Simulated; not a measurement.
# Formation energy and levels of the substitutional impurity C_B in BP (F-43m)

Aim: at which Fermi levels does C_B in BP (F-43m) change its charge? The model is a cell of 54 host atoms with 1 B taken out and 1 C put in.

Main program and level: unnamed code; place-levels on r2SCAN runs: charge-transition levels and formation energies with image-charge correction and potential alignment at the atomic sites; PAW set soft_1.

**1. The starting structure**

The cell holds 54 atoms: 26 B, 27 P and 1 C. Cell: a = 9.623 Å, b = 9.623 Å, c = 9.623 Å, α = 60.0°, β = 60.0°, γ = 60.0°. It derives from BP (space group F-43m). Nearest the centre at fractional (0.667, 0.333, 0.667): C47 at 0.00 Å, P22 at 1.96 Å, P24 at 1.96 Å, P40 at 1.96 Å, P28 at 1.96 Å, B41 at 3.21 Å, B53 at 3.21 Å, B35 at 3.21 Å.

As a file:

```xyz
54
Lattice="0.0000 6.8046 6.8046 6.8046 0.0000 6.8046 6.8046 6.8046 0.0000" Properties=species:S:1:pos:R:3 pbc="T T T"
B     0.0000    0.0000    0.0000
P     3.4023    3.4023    3.4023
B     2.2682    2.2682    0.0000
P     5.6705    5.6705    3.4023
B     4.5364    4.5364    0.0000
P     7.9386    7.9386    3.4023
B     2.2682    0.0000    2.2682
P     5.6705    3.4023    5.6705
B     4.5364    2.2682    2.2682
P     7.9386    5.6705    5.6705
B     6.8046    4.5364    2.2682
P    10.2068    7.9386    5.6705
B     4.5364    0.0000    4.5364
P     7.9386    3.4023    7.9386
B     6.8046    2.2682    4.5364
P    10.2068    5.6705    7.9386
B     9.0727    4.5364    4.5364
P    12.4750    7.9386    7.9386
B     0.0000    2.2682    2.2682
P     3.4023    5.6705    5.6705
B     2.2682    4.5364    2.2682
P     5.6705    7.9386    5.6705
B     4.5364    6.8046    2.2682
P     7.9386   10.2068    5.6705
B     2.2682    2.2682    4.5364
P     5.6705    5.6705    7.9386
B     4.5364    4.5364    4.5364
P     7.9386    7.9386    7.9386
B     6.8046    6.8046    4.5364
P    10.2068   10.2068    7.9386
B     4.5364    2.2682    6.8046
P     7.9386    5.6705   10.2068
B     6.8046    4.5364    6.8046
P    10.2068    7.9386   10.2068
B     9.0727    6.8046    6.8046
P    12.4750   10.2068   10.2068
B     0.0000    4.5364    4.5364
P     3.4023    7.9386    7.9386
B     2.2682    6.8046    4.5364
P     5.6705   10.2068    7.9386
B     4.5364    9.0727    4.5364
P     7.9386   12.4750    7.9386
B     2.2682    4.5364    6.8046
P     5.6705    7.9386   10.2068
B     4.5364    6.8046    6.8046
P     7.9386   10.2068   10.2068
C     6.8046    9.0727    6.8046
P    10.2068   12.4750   10.2068
B     4.5364    4.5364    9.0727
P     7.9386    7.9386   12.4750
B     6.8046    6.8046    9.0727
P    10.2068   10.2068   12.4750
B     9.0727    9.0727    9.0727
P    12.4750   12.4750   12.4750
```

The host's dielectric constants go in as inputs: 9.31 for the electrons alone, 9.42 with the ions, computed on the host (DFPT, PBEsol, on the r2SCAN cell), and a cell off the functional's own equilibrium shifts the ionic part.

The cell's shortest repeat is 9.6 Å.

**2. The runs of each charge state**

Levels follow from differences of total energies between charge states, each relaxed by itself.

Each atom starts 0.05 Å or so off its site in a random direction: a symmetric start keeps its symmetry, and would miss off-centre moves and Jahn–Teller distortions. Forces are taken on a 2×2×2 shifted mesh. The cell holds 1 electron more than the neutral one, with a uniform background that keeps it neutral on the whole.

The sampling was tested on the host first: at the k-points planned (1x1x1 shifted 0.25 0.25 0.25) its energy lies 0.152 eV an atom from the dense-mesh value, so the final energies take a denser sampling.

One state's input; the others differ in charge, spin, start and seed, and in occupations where the table says so.

qm1.relax/input.yaml

```yaml
crystal:
  lattice:
    - [0.0, 2.26818541, 2.26818541]
    - [2.26818541, 0.0, 2.26818541]
    - [2.26818541, 2.26818541, 0.0]
  atoms:
    - { symbol: B, position: [0.0, 0.0, 0.0] }
    - { symbol: P, position: [0.75, 0.75, 0.75] }
  supercell: [3, 3, 3]
  defects: [{ substitution: { at: 46, symbol: C } }]
total_charge: -1
basis:
  ecutwfc: 500
  xc_grid: 2
hamiltonian:
  xc: r2scan
  pseudopotentials: { kind: paw, paw: { folder: soft_1 } }
kpoints:
  mp_grid: { grid: [2, 2, 2], shift: [0.5, 0.5, 0.5] }
scf:
  occupations: { method: fixed }
  max_iter: 60
output:
  forces: true
  charged_corrections: { epsilon: 9.31, static_epsilon: 9.42 }
relax:
  f_tol: 0.02
  max_steps: 80
  random_displacement: { amplitude: 0.05, seed: 2299 }
checkpoint:
  write: "../qm1.relax.run"
  compress: false
  write_wavefunctions: true
  write_every: 100000
```

Launch:

```console
$ dft run input.yaml --threads 4 --pin off --max-ram 7536MiB --backend cpu --events-out ev --progress --plain --runs-dir out
```

The run of this state that the levels use, under r2SCAN:

qm1.point/input.yaml

```yaml
crystal:
  checkpoint: "../qm1.relax.run"
  host: checkpoint
total_charge: -1
basis:
  ecutwfc: 500
  xc_grid: 2
hamiltonian:
  xc: r2scan
  pseudopotentials: { kind: paw, paw: { folder: soft_1 } }
kpoints:
  mp_grid: { grid: [2, 2, 2], shift: [0.5, 0.5, 0.5] }
scf:
  occupations: { method: fixed }
  max_iter: 60
output:
  forces: true
  eigenvalues: true
  charged_corrections:
    epsilon: 9.31
    static_epsilon: 9.42
    defect_position: [0.666667, 0.333333, 0.666667]
  eigenstates: { localisation: true }
  populations: true
  band_densities: [{ bands: [v1, v1] }, { bands: [c1, c1] }]
  write_density: true
  write_potential: true
  volumetric_format: npy
checkpoint:
  read: "../qm1.relax.run"
  write: "../qm1.point.run"
  compress: false
  write_wavefunctions: false
  write_every: 100000
```

Relaxations under r2SCAN at a 2×2×2 shifted mesh; times on 4 threads of Intel Xeon Platinum 8259CL at 2.50GHz (Skylake/Cascade Lake), shared host:

| charge | moment (μB) | occupations | outcome | steps | largest displacement against the far atoms (Å) | time |
| --- | --- | --- | --- | --- | --- | --- |
| −1 | 0 | fixed | converged | 5 | 0.02 | 2.6 min |
| 0 | 1 | fixed | converged | 5 | 0.02 | 4.3 min |
| +1 | 0 | fixed | converged | 5 | 0.03 | 1.8 min |
| −1 | 2 | fixed | converged | 5 | 0.04 | 5 min |

Single points under r2SCAN at a 2×2×2 shifted mesh; times on 4 threads of Intel Xeon Platinum 8259CL at 2.50GHz (Skylake/Cascade Lake), shared host:

| charge | moment (μB) | occupations | outcome | time |
| --- | --- | --- | --- | --- |
| −1 | 0 | fixed | converged | 22 s |
| 0 | 1 | fixed | converged | 50 s |
| +1 | 0 | fixed | converged | 22 s |
| −1 | 2 | fixed | converged | 53 s |

Distances (Å) from C47 to the nearest atoms after relaxation with r2SCAN:

| charge | moment (μB) | 1. | 2. | 3. | 4. | 5. | 6. |
| --- | --- | --- | --- | --- | --- | --- | --- |
| −1 | 0 | P 1.94 | P 1.95 | P 1.95 | P 1.95 | B 3.19 | B 3.19 |
| −1 | 2 | P 1.92 | P 1.93 | P 1.94 | P 2.01 | B 3.17 | B 3.17 |
| 0 | 1 | P 1.94 | P 1.95 | P 1.95 | P 1.95 | B 3.19 | B 3.19 |
| +1 | 0 | P 1.94 | P 1.94 | P 1.94 | P 1.94 | B 3.20 | B 3.20 |

**3. place-levels, r2SCAN**

A charged cell interacts with its images and the background, and its potential has another zero than the host's. place-levels removes the first by a point-charge model, screened by the static dielectric constant since the ions have relaxed around the charge, and the second by comparing potentials at atoms far from the defect.

The host is a run of the defect-free crystal in the same cutoffs, grids and k-points, so that basis and sampling errors cancel in part in the differences. The host is run in a cell of 2 atoms on a matching mesh. Its band edges are searched through the zone by a band path, so the gap is smaller than, or equal to, that on the mesh. Chemical potentials are energies per atom of B (alpha-rhombohedral (B12)) and C (diamond), run with the same functional and cutoff. Carbon is taken as diamond, which semilocal functionals can put about 0.1 eV an atom over graphite.

levels.point.yaml

```yaml
host:
  run: host.point.run
states: [qm1.point.run, q0_M1.point.run, qp1.point.run, qm1_M2.point.run]
geometry_from:
  qm1.point.run: qm1.relax.run
  q0_M1.point.run: q0_M1.relax.run
  qp1.point.run: qp1.relax.run
  qm1_M2.point.run: qm1_M2.relax.run
  host.point.run: host.relax.run
chemical_potentials:
  B:
    energy: -156.554104
    dataset: <sha256 of the dataset>
  C:
    energy: -251.553391
    dataset: "<sha256 of the dataset>"
epsilon: 9.31
static_epsilon: 9.42
vertical:
  - { from: qm1.point.run, to: qm1.point_neutral.run }
  - { from: qp1.point.run, to: qp1.point_neutral.run }
  - { from: qm1_M2.point.run, to: qm1_M2.point_neutral.run }
```

Launch:

```console
$ dft place-levels levels.point.yaml -- --threads 4 --pin off --max-ram 7536MiB
```

Numbers of over 12 decimals in the logs are rounded to 6 here.

Output:

```text
[... repeated set-up lines and file paths are left out, and long positions are rounded to six places ...]
(+1/0) 1.250 eV above the valence edge, 0.158 eV under the conduction edge
(0/-1) 1.448 eV above the valence edge (+1.683 eV without the band-filling correction), in the conduction band
formation energy of charge +1: +1.588 eV with the Fermi level at the valence edge
formation energy of charge 0: +2.838 eV with the Fermi level at the valence edge
formation energy of charge -1: +4.285 eV with the Fermi level at the valence edge
vertical -1 to 0: no energy, since no alignment is typed
  the change from vertical[0].from (qm1.point.run) to vertical[0].to (qm1.point_neutral.run): by its potential at epsilon 9.31 it stands at 0.639 0.304 0.639, with an rms radius of about 4.2 Å (2.4 2.4 2.4 Å across the planes of the cell's vectors); [...]
vertical +1 to 0: no energy, since no alignment is typed
  the change from vertical[1].from (qp1.point.run) to vertical[1].to (qp1.point_neutral.run): by its potential at epsilon 9.31 it stands at 0.635 0.302 0.636, with an rms radius of about 3.8 Å (2.2 2.2 2.2 Å across the planes of the cell's vectors); [...]
vertical -1 to 0: no energy, since no alignment is typed
  the change from vertical[2].from (qm1_M2.point.run) to vertical[2].to (qm1_M2.point_neutral.run): by its potential at epsilon 9.31 it stands at 0.629 0.295 0.629, with an rms radius of about 3.0 Å (1.8 1.8 1.7 Å across the planes of the cell's vectors); [...]
  edges by r2scan, gap 1.407 eV; the host is sampled to repeats of 19.25 Å
  the defect's cells are sampled to repeats of 19.25 Å, like sampling
  charge +1: -24853.2314 eV with its correction of +0.247 eV, at epsilon 9.42, aligned at sites: -0.0108 eV, mean over 19 atomic sites at or beyond 4.81 Å from the defect at [0.6667, 0.3333, 0.6667], with +0.000000 for the charge's moments and without [...]
  charge 0: +0.000 eV for its dipole among its images, +0.000 omitted
  charge -1: -24831.8399 eV with its correction of +0.145 eV, at epsilon 9.42, aligned at sites: +0.1123 eV, mean over 19 atomic sites at or beyond 4.81 Å from the defect at [0.6667, 0.3333, 0.6667], with +0.000000 for the charge's moments and without [...]
  charge -1: states[3] (qm1_M2.point.run) stands 0.518 eV higher, with a moment of 2.00 μB against 0.00
  of states[2] (qp1.point.run): it parts from the run at its places by a charge that spreads by about 2.2 Å along one vector (1.4 Å or more is wide), by its potential at epsilon 9.31, taken for that of held ions (one typed too small widens it), where the cell [...]
  of states[1] (q0_M1.point.run): its alignment with the host at atomic sites is doubtful: the mean over the far sites moves by -0.1112 eV from their farther parts to their nearer, more than 0.05 eV. [...]
  of states[0] (qm1.point.run): it parts from the run at its places by a charge that spreads by about 2.4 Å along one vector (1.4 Å or more is wide), by its potential at epsilon 9.31, taken for that of held ions (one typed too small widens it), where the cell [...]
  of states[3] (qm1_M2.point.run): it parts from the run at its places by a charge that spreads by about 1.8 Å along one vector (1.4 Å or more is wide), by its potential at epsilon 9.31, taken for that of held ions (one typed too small widens it), where the [...]
  of vertical[0].from (qm1.point.run): it parts from the run at its places by a charge that spreads by about 2.4 Å along one vector (1.4 Å or more is wide), by its potential at epsilon 9.31, taken for that of held ions (one typed too small widens it), where [...]
  of vertical[0].to (qm1.point_neutral.run): stability_check_not_made
  of vertical[1].from (qp1.point.run): it parts from the run at its places by a charge that spreads by about 2.2 Å along one vector (1.4 Å or more is wide), by its potential at epsilon 9.31, taken for that of held ions (one typed too small widens it), where [...]
  of vertical[1].to (qp1.point_neutral.run): stability_check_not_made
  of vertical[2].from (qm1_M2.point.run): its moments are held at its close (magnetization.spin_locking), by a field of 0.233 eV a Bohr magneton, and its energy and levels are of the state that this holds: a run that lets them go can end lower; [...]
  of vertical[2].to (qm1_M2.point_neutral.run): stability_check_not_made
```

Elapsed: 0.66 s, on 4 threads of Intel Xeon Platinum 8259CL at 2.50GHz (Skylake/Cascade Lake), shared host.

Levels between the charges placed, in eV above the valence top:

```csv
,gap (eV),(+1/0),(0/−1)
r2SCAN,1.41,1.25,1.45
```

Corrections by state:

| charge | moment (μB) | image terms and alignment (eV) | band filling (eV) | ε used | over the lowest of its charge, as the program ranks them, band filling apart (eV) |
| --- | --- | --- | --- | --- | --- |
| +1 | 0.0 | 0.247 | - | 9.42 | 0.000 |
| 0 | 1.0 | 0.000 | - | - | 0.000 |
| −1 | 0.0 | 0.145 | -0.235 | 9.42 | 0.000 |
| −1 | 2.0 | 0.149 | - | 9.42 | 0.518 |

The charged structures listed were also run neutral, and place-levels reads from each pair, by the potential or the spins, how wide the charge is by which they differ; that can be the carrier of either run.

| charge | rms radius (Å) | spread where it is widest against the cell (Å) | wide from (Å) | reading |
| --- | --- | --- | --- | --- |
| +1 | 3.8 | 2.22 | 1.36 | wide |
| −1 | 4.2 | 2.45 | 1.36 | wide |

The neutral runs of these pairs need not share the spin of the lowest neutral state, and very wide values only mean spread over the cell.

From the program's caveats on the states, each cut to its opening words:

- charge +1: it parts from the run at its places by a charge that spreads by about 2.2 Å along one vector (1.4 Å or more is wide), by its potential at epsilon 9.31, taken [...]
- charge +1: its alignment with the host at atomic sites is doubtful: the mean over the far sites moves by -0.1332 eV from their farther parts to their nearer, more than [...]
- charge 0 (1 μB): its alignment with the host at atomic sites is doubtful: the mean over the far sites moves by -0.1112 eV from their farther parts to their nearer, more than [...]
- charge 0 (1 μB), −1 (2 μB): flagged: stability check not made
- charge −1: it parts from the run at its places by a charge that spreads by about 2.4 Å along one vector (1.4 Å or more is wide), by its potential at epsilon 9.31, taken [...]
- charge −1: a band-filling correction moves a carrier to the host's band edge, which changes its energy by -0.235 eV
- charge −1: its alignment with the host at atomic sites is doubtful: the mean over the far sites moves by -0.1082 eV from their farther parts to their nearer, more than [...]
- charge −1 (2 μB): it parts from the run at its places by a charge that spreads by about 1.8 Å along one vector (1.4 Å or more is wide), by its potential at epsilon 9.31, taken [...]
- charge −1 (2 μB): its alignment with the host at atomic sites is doubtful: the mean over the far sites moves by -0.0758 eV from their farther parts to their nearer, more than [...]
- charge −1 (2 μB): its moments are held at its close (magnetization.spin_locking), by a field of 0.233 eV a Bohr magneton, and its energy and levels are of the state that this [...]
- charge −1 (2 μB): filled levels lie above empty ones at the fixed electron count

The host's formation energy from the elements is -0.484 eV per atom; it sets how far the chemical potentials can move.

Limit set by the element alone; other compounds of these elements are not counted. Chemical potentials from the elements' reference states: B 0.00 eV, P -0.97 eV, C 0.00 eV. Formation energies (B-rich), with the Fermi level at the valence top and at the conduction bottom (gap 1.41 eV):

```
charge  at valence top (eV)  at conduction bottom (eV)  correction included (eV)
    +1                 1.59                       3.00                      0.25
     0                 2.84                       2.84                      0.00
    −1                 4.29                       2.88                     -0.09
```

```csv
Fermi level (eV),lowest formation energy (eV)
0.00,1.59
0.13,1.72
0.26,1.84
0.38,1.97
0.51,2.10
0.64,2.23
0.77,2.36
0.90,2.48
1.02,2.61
1.15,2.74
1.28,2.84
1.41,2.84
```

Limit set by the element alone; other compounds of these elements are not counted. Chemical potentials from the elements' reference states: P 0.00 eV, B -0.97 eV, C 0.00 eV. Formation energy by charge state (P-rich; gap 1.41 eV):

```csv
charge,at valence top (eV),at conduction bottom (eV),correction included (eV)
+1,0.62,2.03,0.25
0,1.87,1.87,0.00
−1,3.32,1.91,-0.09
```

(Fermi level (eV), lowest formation energy (eV)): (0.00, 0.62), (0.13, 0.75), (0.26, 0.88), (0.38, 1.00), (0.51, 1.13), (0.64, 1.26), (0.77, 1.39), (0.90, 1.52), (1.02, 1.64), (1.15, 1.77), (1.28, 1.87), (1.41, 1.87)

**4. What came out**

```
gap of the host                                                          : 1.41 eV (r2SCAN)
level (plus 1/0)                                                         : 1.25 eV above the valence top
level (0/minus 1)                                                        : 1.45 eV above the valence top, past the conduction bottom (1.68 eV above the valence top without the band-filling term)
lowest of the charges placed, just above the valence top (0.02 eV)       : +1
lowest of the charges placed, just below the conduction bottom (0.02 eV) : 0
lowest formation energy at mid-gap of the charges run, B-rich            : 2.29 eV
lowest formation energy at mid-gap of the charges run, P-rich            : 1.32 eV
```

In words: Of the charges placed (−1, 0 and +1), the lowest changes at 1.25 eV (+1/0) above the valence top, in a gap of 1.41 eV. (+1/0) lies nearer to a band edge than the share of the finite-size correction in it (0.25 eV), and that correction holds for a localised charge alone. Charges above +1 were not placed, so these runs say nothing of levels that involve them. States placed: +1 at 0 μB; 0 at 1 μB; −1 at 0 μB and 2 μB. Other spin states or structures, where not listed, weren't placed. The program finds carriers beyond a band edge of the host and adds a band-filling term at charge −1 (-0.24 eV); steps to such a charge show no bound level, and a defect level inside a band would be read the same way. C is taken at its element; compounds, which aren't counted here, bound the chemical potentials and would shift these formation energies. The program doubts the alignment of potentials for at least one state, a sign that the cell is small. Limits: r2SCAN makes the gap too small and tends to spread out bound carriers.

[Logs are printed without paths, hosts, clocks, repeated set-up lines and the standing remarks that a program may print on its own settings, such as how far it seeks lower states.]

[Hosts, paths, dates, database ids (printed as entryN), source tags and the programs' standing remarks are cut or masked in the printed files.]

[Where a table of states has a column of steps, it counts the stored structures, which are thinned; the runs took as many ionic steps or more.]

[A defect's name tells the site on which it was built; relaxed atoms can leave that site.]

[For some hosts the program warned that the k-mesh of the response run may be too coarse for force constants and the static dielectric constant; such warnings are not shown here.]
